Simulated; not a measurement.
# The vacancy V_N in AlN (P6_3mc) at charge 0

Aim: the structure, spin and electronic states of V_N in AlN (P6_3mc) with charge 0. The model is a cell of 128 host atoms with 1 N taken out.

Main program and level: unnamed code; plane-wave PAW DFT, PBEsol and HSE06; relaxation and single points of a defect supercell.

### 1. The structure

The cell holds 127 atoms: 64 Al and 63 N. Cell: a = 14.686 Å, b = 14.686 Å, c = 11.753 Å, α = 125.1°, β = 125.1°, γ = 94.5°. It derives from AlN (space group P6_3mc). Nearest the centre at fractional (0.554, 0.637, 0.750): Al117 at 1.89 Å, Al102 at 1.89 Å, Al55 at 1.89 Å, Al51 at 1.90 Å, N126 at 3.07 Å, N94 at 3.07 Å, N124 at 3.07 Å, N112 at 3.07 Å.

Known beforehand: the electronic dielectric constant, (4.49, 4.49, 4.72), and the static one, (8.15, 8.15, 9.65), computed on the host (DFPT, PBEsol, on the r2SCAN cell), and a cell off the functional's own equilibrium shifts the ionic part.

The cell's shortest repeat is 11.8 Å.

The total moment is held at 1 μB.

### 2. Relaxing the atoms, PBEsol

Each atom starts 0.04 Å or so off its site in a random direction: a symmetric start keeps its symmetry, and would miss off-centre moves and Jahn–Teller distortions. Forces are taken at one point at (¼, ¼, ¼). The electron count is odd, so at least one spin is unpaired; this run locks the moment at 1 μB.

q0_M1.relax/input.yaml reads:

```yaml
crystal:
  lattice:
    - [-4.670411, 2.69646299, 4.98367666]
    - [4.670411, -2.69646299, 4.98367666]
    - [1.55680363, 2.69646305, -4.98367666]
  atoms:
    - { symbol: Al, position: [0.416184, 0.08285, 0.0] }
    - { symbol: Al, position: [0.416184, 0.58285, 0.5] }
    - { symbol: Al, position: [0.916184, 0.08285, 0.5] }
    - { symbol: Al, position: [0.916184, 0.58285, 0.0] }
    - { symbol: Al, position: [0.33285, 0.166184, 0.5] }
    - { symbol: Al, position: [0.33285, 0.666184, 0.0] }
    - { symbol: Al, position: [0.83285, 0.166184, 0.0] }
    - { symbol: Al, position: [0.83285, 0.666184, 0.5] }
    - { symbol: "N", position: [0.10715, 0.273816, 0.5] }
    - { symbol: "N", position: [0.10715, 0.773816, 0.0] }
    - { symbol: "N", position: [0.60715, 0.273816, 0.0] }
    - { symbol: "N", position: [0.60715, 0.773816, 0.5] }
    - { symbol: "N", position: [0.023816, 0.35715, 0.0] }
    - { symbol: "N", position: [0.023816, 0.85715, 0.5] }
    - { symbol: "N", position: [0.523816, 0.35715, 0.5] }
    - { symbol: "N", position: [0.523816, 0.85715, 0.0] }
  supercell: [2, 2, 2]
  defects: [{ vacancy: 120 }]
basis:
  ecutwfc: 420
  xc_grid: 2
hamiltonian:
  xc: pbesol
  pseudopotentials: { kind: paw, paw: { folder: soft_1 }, xc_functional: pbe }
kpoints:
  mp_grid: { grid: [1, 1, 1], shift: [0.25, 0.25, 0.25] }
magnetization:
  spin_polarized: true
  initial_magnetization: 1
  spin_locking: { lock_magnetization: hard }
scf:
  occupations: { method: fixed }
  max_iter: 60
output:
  forces: true
  charged_corrections:
    epsilon: [4.49, 4.49, 4.72]
    static_epsilon: [8.15, 8.15, 9.65]
    defect_position: [0.553575, 0.636908, 0.75]
relax:
  f_tol: 0.02
  max_steps: 60
  random_displacement: { amplitude: 0.04, seed: 7695 }
checkpoint:
  write: "../q0_M1.relax.run"
  compress: false
  write_wavefunctions: true
  write_every: 100000
```

Run with:

```console
$ dft run input.yaml --threads 8 --pin off --max-ram 18841MiB --backend cpu --events-out ev --progress --plain --runs-dir out
```

Numbers of over 12 decimals in the logs are rounded to 6 here.

Output:

```text
[... repeated set-up lines and file paths are left out, and long positions are rounded to six places ...]
Engine: dft, aarch64-unknown-linux-gnu
Pseudopotentials: kind: paw
Pseudopotential: Al, paw, valence charge 3, recommended cutoff 420 eV (normal), soft_1/Al.paw
Pseudopotential: N, paw, valence charge 5, recommended cutoff 420 eV (normal), soft_1/N.paw
Functional definition: PBEsol
  exchange = pbesol_x
  correlation = pbesol_c
Crystal: 127 atoms, lattice volume = 1338.931 Å³
Basis set: ecut = 420 eV, 26161 PW (Γ), exchange–correlation on 200×200×160 points (8 copies of the dense FFT grid, shifted against one another)
Bands: 381, of which v1, the nominal top of the filled ones, is band 254 counted from 1 (253 counted from 0)
Symmetry: 1 space group operations
k-points: 1
Non-local potential: Al, projectors of the file, l = 0: 2, l = 1: 2, l = 2: 1
Non-local potential: N, projectors of the file, l = 0: 2, l = 1: 2, l = 2: 1
PAW form: soft (Blöchl's): semilocal exchange-correlation on the pseudo side does not see the compensation charge
PAW frozen core: Al, regenerated for the run's functional, and the local potential with it (the file was generated under x = pbe(κ = 0.804, μ = 0.219515), c = pbe(β = 0.066725))
PAW frozen core: N, regenerated for the run's functional, and the local potential with it (the file was generated under x = pbe(κ = 0.804, μ = 0.219515), c = pbe(β = 0.066725))
PAW one-centre angular grid: Al, 110 points (default); XC on 64 Gauss nodes
PAW one-centre angular grid: N, 110 points (default); XC on 64 Gauss nodes
Initial density: superposition of atomic densities (chi_scale 0.1, normalization cell, long waves kept (reshape's long-wave potential 0.18 eV rms))
Starting moments: Σ|m| = 1 μB on 127 of 127 sites
Initial wavefunctions: pseudopotential atomic-orbital guess
Functional: x = pbesol(κ = 0.804, μ = 0.123457), c = pbesol(β = 0.046)
SCF iter   1: F=—  HF=-57680.325083 eV  |F-HF|=—  |Δ(HF+E_count)|=         —  Δρ=6.48e-2 (↑6.45e-2 ↓6.48e-2)  dr2=2.76e2  dr2_m=4.15e-2  M=1.000 μB ∫|m|=1.005 μB  β_m=0.30  ethr=3.10e-3  ⟨swp⟩=5.0  Hψ=2374  notcnv=0  defer=250
preconditioner: auto → Resta (q_TF=auto, 2.321 Å⁻¹)  ε∞=3.6  [insulator: Δε(μ)=0.074 eV  Ē_g=14.113 eV  n_scr=288 (ndim 8)  ℏωp=22.8 eV  f_vac=0.000  ε∞_Penn≈3.6]
spin=Collinear: Resta preconditioning applied to the charge; magnetization (m = ρ↑ − ρ↓) channel mixes plain (no charge-response kernel on spin).
SCF iter   2: F=—  HF=-57615.170923 eV  |F-HF|=—  |Δ(HF+E_count)|=    6.52e1  Δρ=3.13e-2 (↑3.11e-2 ↓3.13e-2)  dr2=6.43e1  dr2_m=2.59e-2  M=1.000 μB ∫|m|=1.013 μB  β_m=0.43  ethr=3.10e-3  ⟨swp⟩=3.0  Hψ=1299  notcnv=0  defer=246
SCF iter   3: F=—  HF=-57596.470378 eV  |F-HF|=—  |Δ(HF+E_count)|=    1.87e1  Δρ=1.34e-2 (↑1.34e-2 ↓1.33e-2)  dr2=5.34e0  dr2_m=5.68e-3  M=1.000 μB ∫|m|=1.035 μB  β_m=0.69  ethr=3.10e-3  ⟨swp⟩=2.0  Hψ=1254  notcnv=0  defer=249
SCF iter   4: F=—  HF=-57595.219284 eV  |F-HF|=—  |Δ(HF+E_count)|=    1.25e0  Δρ=1.32e-3 (↑1.32e-3 ↓1.24e-3)  dr2=7.92e-2  dr2_m=4.55e-4  M=1.000 μB ∫|m|=1.071 μB  β_m=0.73  ethr=1.05e-3  ⟨swp⟩=2.0  Hψ=522  notcnv=0  defer=251
SCF iter   5: F=—  HF=-57595.230330 eV  |F-HF|=—  |Δ(HF+E_count)|=   1.10e-2  Δρ=5.83e-4 (↑5.83e-4 ↓4.99e-4)  dr2=1.53e-2  dr2_m=1.98e-4  M=1.000 μB ∫|m|=1.075 μB  β_m=0.73  ethr=1.56e-5  ⟨swp⟩=3.0  Hψ=1061  notcnv=0  defer=251
SCF iter   6: F=—  HF=-57595.231146 eV  |F-HF|=—  |Δ(HF+E_count)|=   8.16e-4  Δρ=2.56e-4 (↑2.56e-4 ↓2.27e-4)  dr2=2.87e-3  dr2_m=2.45e-5  M=1.000 μB ∫|m|=1.076 μB  β_m=0.75  ethr=3.02e-6  ⟨swp⟩=2.0  Hψ=997  notcnv=0  defer=251
SCF iter   7: F=—  HF=-57595.231796 eV  |F-HF|=—  |Δ(HF+E_count)|=   6.50e-4  Δρ=7.73e-5 (↑7.73e-5 ↓7.67e-5)  dr2=2.91e-4  dr2_m=4.72e-7  M=1.000 μB ∫|m|=1.077 μB  β_m=0.78  ethr=5.65e-7  ⟨swp⟩=2.5  Hψ=1054  notcnv=0  defer=251
SCF iter   8: F=—  HF=-57595.231855 eV  |F-HF|=—  |Δ(HF+E_count)|=   5.92e-5  Δρ=3.14e-5 (↑3.14e-5 ↓3.00e-5)  dr2=5.18e-5  dr2_m=1.78e-7  M=1.000 μB ∫|m|=1.077 μB  β_m=0.69  ethr=5.75e-8  ⟨swp⟩=2.0  Hψ=1007  notcnv=0  defer=251
SCF iter   9: F=-57595.231852 eV  HF=-57595.231852 eV  |F-HF|=1.39e-7  |Δ(HF+E_count)|=   3.34e-6  Δρ=4.92e-6 (↑4.92e-6 ↓4.60e-6)  dr2=1.19e-6  dr2_m=1.83e-8  M=1.000 μB ∫|m|=1.077 μB  ethr=1.97e-9  ⟨swp⟩=3.0  Hψ=1774  notcnv=0
SCF 1 converged in 9 iterations: F = -57595.231852 eV  dr2 = 1.19e-6
  greatest PAW one-centre occupation: 0.795 electrons in one spin orbital (limit 2), on the N atom at site 105 (counted from 0), in its partial waves of l = 0
relax step   1: F+E_penalty+E_count = -57595.23185171 eV  Δ(F+E_penalty+E_count) = +0.000e0 eV  max|allowed force component| = 1.367e0 eV/Å  Δτ_max = 0.0000 Å  (9 SCF iters, dr2 threshold 1.00e-5 eV, accepted)
[... the SCF cycles and remarks between the steps are left out from here to the last step ...]
relax step   2: F+E_penalty+E_count = -57596.78899504 eV  Δ(F+E_penalty+E_count) = -1.557e0 eV  max|allowed force component| = 9.127e-1 eV/Å  Δτ_max = 0.1031 Å  (5 SCF iters, dr2 threshold 1.00e-4 eV, accepted)
relax step   3: F+E_penalty+E_count = -57597.40520768 eV  Δ(F+E_penalty+E_count) = -6.162e-1 eV  max|allowed force component| = 1.113e-1 eV/Å  Δτ_max = 0.0454 Å  (5 SCF iters, dr2 threshold 5.21e-5 eV, accepted)
relax step   4: F+E_penalty+E_count = -57597.36250865 eV  Δ(F+E_penalty+E_count) = +4.270e-2 eV  max|allowed force component| = 3.684e-1 eV/Å  Δτ_max = 0.0847 Å  (8 SCF iters, dr2 threshold 7.75e-7 eV, rejected (line search))
relax step   5: F+E_penalty+E_count = -57597.41828493 eV  Δ(F+E_penalty+E_count) = -1.308e-2 eV  max|allowed force component| = 8.875e-2 eV/Å  Δτ_max = 0.0424 Å  (8 SCF iters, accepted)
relax step   6: F+E_penalty+E_count = -57597.39547132 eV  Δ(F+E_penalty+E_count) = +2.281e-2 eV  max|allowed force component| = 3.559e-1 eV/Å  Δτ_max = 0.0593 Å  (8 SCF iters, dr2 threshold 4.92e-7 eV, rejected (line search))
relax step   7: F+E_penalty+E_count = -57597.42555839 eV  Δ(F+E_penalty+E_count) = -7.273e-3 eV  max|allowed force component| = 5.918e-2 eV/Å  Δτ_max = 0.0287 Å  (9 SCF iters, accepted)
relax step   8: F+E_penalty+E_count = -57597.43108932 eV  Δ(F+E_penalty+E_count) = -5.531e-3 eV  max|allowed force component| = 7.865e-2 eV/Å  Δτ_max = 0.0500 Å  (7 SCF iters, dr2 threshold 1.56e-6 eV, accepted)
relax step   9: F+E_penalty+E_count = -57597.43509617 eV  Δ(F+E_penalty+E_count) = -4.007e-3 eV  max|allowed force component| = 4.926e-2 eV/Å  Δτ_max = 0.0138 Å  (5 SCF iters, dr2 threshold 2.75e-6 eV, accepted)
relax step  10: F+E_penalty+E_count = -57597.42609414 eV  Δ(F+E_penalty+E_count) = +9.002e-3 eV  max|allowed force component| = 1.488e-1 eV/Å  Δτ_max = 0.0508 Å  (8 SCF iters, dr2 threshold 9.52e-7 eV, rejected (line search))
relax step  11: F+E_penalty+E_count = -57597.43713987 eV  Δ(F+E_penalty+E_count) = -2.044e-3 eV  max|allowed force component| = 3.160e-2 eV/Å  Δτ_max = 0.0154 Å  (8 SCF iters, accepted)
relax step  12: F+E_penalty+E_count = -57597.43558750 eV  Δ(F+E_penalty+E_count) = +1.552e-3 eV  max|allowed force component| = 6.242e-2 eV/Å  Δτ_max = 0.0146 Å  (7 SCF iters, rejected (line search))
SCF iter   1: F=—  HF=-57597.437605 eV  |F-HF|=—  |Δ(HF+E_count)|=         —  Δρ=1.94e-4 (↑1.94e-4 ↓1.61e-4)  dr2=1.69e-3  dr2_m=3.57e-5  M=1.000 μB ∫|m|=1.076 μB  β_m=0.30  ethr=3.28e-6  ⟨swp⟩=5.0  Hψ=1692  notcnv=0  defer=251
SCF iter   2: F=—  HF=-57597.437360 eV  |F-HF|=—  |Δ(HF+E_count)|=   2.45e-4  Δρ=1.33e-4 (↑1.33e-4 ↓1.11e-4)  dr2=7.74e-4  dr2_m=1.97e-5  M=1.000 μB ∫|m|=1.076 μB  β_m=0.59  ethr=3.33e-7  ⟨swp⟩=1.5  Hψ=779  notcnv=0  defer=248
SCF iter   3: F=—  HF=-57597.437179 eV  |F-HF|=—  |Δ(HF+E_count)|=   1.81e-4  Δρ=3.78e-5 (↑3.78e-5 ↓2.85e-5)  dr2=5.39e-5  dr2_m=1.45e-6  M=1.000 μB ∫|m|=1.076 μB  β_m=0.59  ethr=1.53e-7  ⟨swp⟩=2.0  Hψ=905  notcnv=0  defer=238
SCF iter   4: F=—  HF=-57597.437504 eV  |F-HF|=—  |Δ(HF+E_count)|=   3.24e-4  Δρ=8.25e-6 (↑8.25e-6 ↓7.32e-6)  dr2=2.81e-6  dr2_m=7.78e-8  M=1.000 μB ∫|m|=1.076 μB  β_m=0.77  ethr=1.06e-8  ⟨swp⟩=2.0  Hψ=988  notcnv=0  defer=238
SCF iter   5: F=—  HF=-57597.437504 eV  |F-HF|=—  |Δ(HF+E_count)|=   1.47e-7  Δρ=2.45e-6 (↑2.45e-6 ↓2.43e-6)  dr2=3.12e-7  dr2_m=2.00e-9  M=1.000 μB ∫|m|=1.076 μB  β_m=0.70  ethr=5.55e-10  ⟨swp⟩=2.0  Hψ=1021  notcnv=0  defer=238
iter 6 did not close the SCF: its close was put off for a magnetic moment that had not settled (scf_convergence_deferred on its scf_iter line)
SCF iter   6: F=-57597.437503 eV  HF=-57597.437503 eV  |F-HF|=2.78e-9  |Δ(HF+E_count)|=   5.47e-8  Δρ=7.69e-7 (↑7.69e-7 ↓7.59e-7)  dr2=2.20e-8  dr2_m=1.04e-9  M=1.000 μB ∫|m|=1.076 μB  β_m=0.77  ethr=1.97e-11  ⟨swp⟩=3.0  Hψ=1782  notcnv=0
SCF iter   7: F=-57597.437503 eV  HF=-57597.437503 eV  |F-HF|=1.09e-10  |Δ(HF+E_count)|=   4.49e-9  Δρ=2.36e-7 (↑2.36e-7 ↓2.01e-7)  dr2=1.75e-9  dr2_m=1.71e-10  M=1.000 μB ∫|m|=1.076 μB  ethr=4.34e-12  ⟨swp⟩=1.0  Hψ=1675  notcnv=0
SCF 13 converged in 7 iterations: F = -57597.437503 eV  dr2 = 1.75e-9
relax step  13: F+E_penalty+E_count = -57597.43750347 eV  Δ(F+E_penalty+E_count) = -3.636e-4 eV  max|allowed force component| = 7.164e-3 eV/Å  Δτ_max = 0.0061 Å  (7 SCF iters, accepted)
NSCF: frozen V_eff on 1 k-points
the band table was solved once a step of the walk had ended and its energy, with any forces and stress, was formed, with the checks that follow a solve (3882 applications of the Hamiltonian). They found nothing against the state; [...]
SCF converged after 7 iterations
Stability checked in part: among states of this total moment the steps that led to this state did not find it unstable. No probe was made; neither looks for a lower state of another moment (fixed_total_moment; see scf.lower_state_search)
Magnetization: 1.0000 μB (254.0000 up, 253.0000 down)
Absolute magnetization: 1.0803 μB (∫|ρ↑−ρ↓|, with the PAW one-centre terms)
Spin contamination: 0.0039 ħ² per cell (⟨S²⟩ above its minimum at these occupations)
Per-site moments (μB) at R_I (Å): [(-9.35562467550982e-8, 0.780086), (-0.000150886, 0.777574), (-4.1181815041741725e-6, 0.779586), [... 124 left out ...]
Free energy (F): -57597.437503 eV
Harris-Foulkes:  -57597.437503 eV  (|F-HF|=1.09e-10)
Internal energy: -57597.437503 eV  (E = F + TS)
E sigma→0 (E₀):  -57597.437503 eV
Fermi energy:    10.172155 (↑ 10.172155, ↓ 7.304200) eV
--- Per-component energies (eV) ---
  E_band       = 884.946633
  E_kinetic    = 9844.366987
  E_local      = -13435.776751  (includes V_loc(G=0)·N_el)
  E_nonlocal   = 2835.573495
  E_hartree    = 4949.621952
  E_xc         = -6208.957449
  E_vxc        = -6736.565952  (∫ρ·V_xc dr)
  E_paw        = -37018.829287  (= ΣΔE_a)
  E_vpaw       = -1521.949011  (= ΣTr[D̂ρ^β])
  E_aug_tail   = 0.052945  (compensation charges beyond the density's cutoff)
  E_ewald      = -18566.484519
  E_core_change = 2.995125  (= ΣΔE_core)
  E_smearing   = -0.000000  (= −TS)
  E_closure    = -0.000000  (closes the sum)
  Σ components = -57597.437503   (vs F -57597.437503, Δ=0.00e0)
--- Forces (eV/Å), atoms counted from 1 ---
  atom   1  Al     0.00037345    -0.00008430    -0.00166621
  atom   2  Al     0.00164991     0.00113874    -0.00223299
  [... 29 atoms left out ...]
  atom  32  N     -0.00079061     0.00245831     0.00346891
  [... 18 atoms left out ...]
  atom  51  Al    -0.00501011    -0.00366201    -0.00553860
  [... 3 atoms left out ...]
  atom  55  Al     0.00095949    -0.00508644    -0.00036676
  [... 38 atoms left out ...]
  atom  94  N     -0.00001483    -0.00013999     0.00000570
  [... 7 atoms left out ...]
  atom 102  Al     0.00519522     0.00023386     0.00281052
  [... 6 atoms left out ...]
  atom 109  N      0.00022065    -0.00036876     0.00239450
  [... 2 atoms left out ...]
  atom 112  N      0.00066219    -0.00253236     0.00383542
  [... 4 atoms left out ...]
  atom 117  Al    -0.00716410    -0.00119716    -0.00259039
  [... 6 atoms left out ...]
  atom 124  N     -0.00001961     0.00286886    -0.00377484
  [... 1 atom left out ...]
  atom 126  N     -0.00232551    -0.00141922     0.00050505
  [... 1 atom left out ...]
  max |Σ_I F_I| component: 5.20e-6 eV/Å
--- Band table (eV) ---
  k-point 0 ↑: bands = ["-7.9075", "-7.8883", "-7.5402", "-7.5176", [... 373 left out ...] "16.9189", "16.9313", "16.9520", "17.0839"]
  k-point 0 ↓: bands = ["-7.9047", "-7.8808", "-7.5344", "-7.5142", [... 373 left out ...] "16.9302", "16.9415", "16.9716", "17.1248"]
--- Relaxed structure (13 steps of the walk, 9 accepted, 0 SCFs on fresh bases) ---
  F+E_penalty+E_count = -57597.43750347 eV   max|allowed force component| = 7.164e-3 eV/Å
  atoms:
    - { symbol: Al, position: [0.208476, 0.041444, 0.000427] }
    - { symbol: Al, position: [0.205751, 0.289184, 0.247410] }
    [... 29 atoms left out ...]
    - { symbol: N, position: [0.253280, 0.422383, 0.491191] }
    [... 18 atoms left out ...]
    - { symbol: Al, position: [0.449883, 0.539754, 0.739798] }
    [... 3 atoms left out ...]
    - { symbol: Al, position: [0.413511, 0.581413, 0.504558] }
    [... 38 atoms left out ...]
    - { symbol: N, position: [0.511714, 0.432342, 0.749840] }
    [... 7 atoms left out ...]
    - { symbol: Al, position: [0.668550, 0.825605, -0.006176] }
    [... 6 atoms left out ...]
    - { symbol: N, position: [0.511713, 0.677264, -0.002028] }
    [... 2 atoms left out ...]
    - { symbol: N, position: [0.762636, 0.928759, 1.315244462659117e-5] }
    [... 4 atoms left out ...]
    - { symbol: Al, position: [0.676304, 0.594018, 0.764866] }
    [... 6 atoms left out ...]
    - { symbol: N, position: [0.511892, 0.676571, 0.504493] }
    [... 1 atom left out ...]
    - { symbol: N, position: [0.767005, 0.679568, 0.750749] }
    [... 1 atom left out ...]
```

Elapsed: 6.7 min, on 8 threads of Arm Neoverse V1, shared host; peak memory 5.5 GiB; 52 min of CPU time.

Step by step:

```tsv
step	energy less that of the first step (eV)	largest force component (eV/Å)
1	0.0000	1.3668
2	-1.5571	0.9127
3	-2.1734	0.1113
4	-2.1307	0.3684
5	-2.1864	0.0888
6	-2.1636	0.3559
7	-2.1937	0.0592
8	-2.1992	0.0787
9	-2.2032	0.0493
10	-2.1942	0.1488
11	-2.2053	0.0316
12	-2.2037	0.0624
13	-2.2057	0.0072
```

Relaxation steps 4, 6, 10, 12 were tried and not accepted.

The atoms that moved most (Å, from the sites as typed, ahead of the random displacement, the mean shift of all atoms taken out):

```tsv
atom	dx	dy	dz	length
Al117	0.061	0.072	0.061	0.112
Al102	-0.104	0.016	0.009	0.106
Al51	0.034	-0.092	0.005	0.099
Al55	0.030	0.016	-0.090	0.096
N32	0.000	-0.063	-0.059	0.086
N124	0.000	0.033	-0.064	0.071
N90	0.062	0.023	0.025	0.070
N126	-0.031	0.024	0.055	0.067
```

The largest force component ends at 0.0072 eV/Å, within the tolerance of 0.02 eV/Å. The energy fell by 2.21 eV, counted from the randomly displaced start.

The atoms nearest to the centre after the run:

```tsv
atom	distance (Å)
Al102	1.815
Al55	1.848
Al117	1.902
Al51	1.903
N124	3.000
N94	3.017
N106	3.057
N90	3.057
N109	3.058
Al114	3.068
N112	3.078
N12	3.106
```

[end of part 1 of 3]

[Logs are printed without paths, hosts, clocks, repeated set-up lines and the standing remarks that a program may print on its own settings, such as how far it seeks lower states.]

[Hosts, paths, dates, database ids (printed as entryN), source tags and the programs' standing remarks are cut or masked in the printed files.]

[A defect's name tells the site on which it was built; relaxed atoms can leave that site.]

[For some hosts the program warned that the k-mesh of the response run may be too coarse for force constants and the static dielectric constant; such warnings are not shown here.]
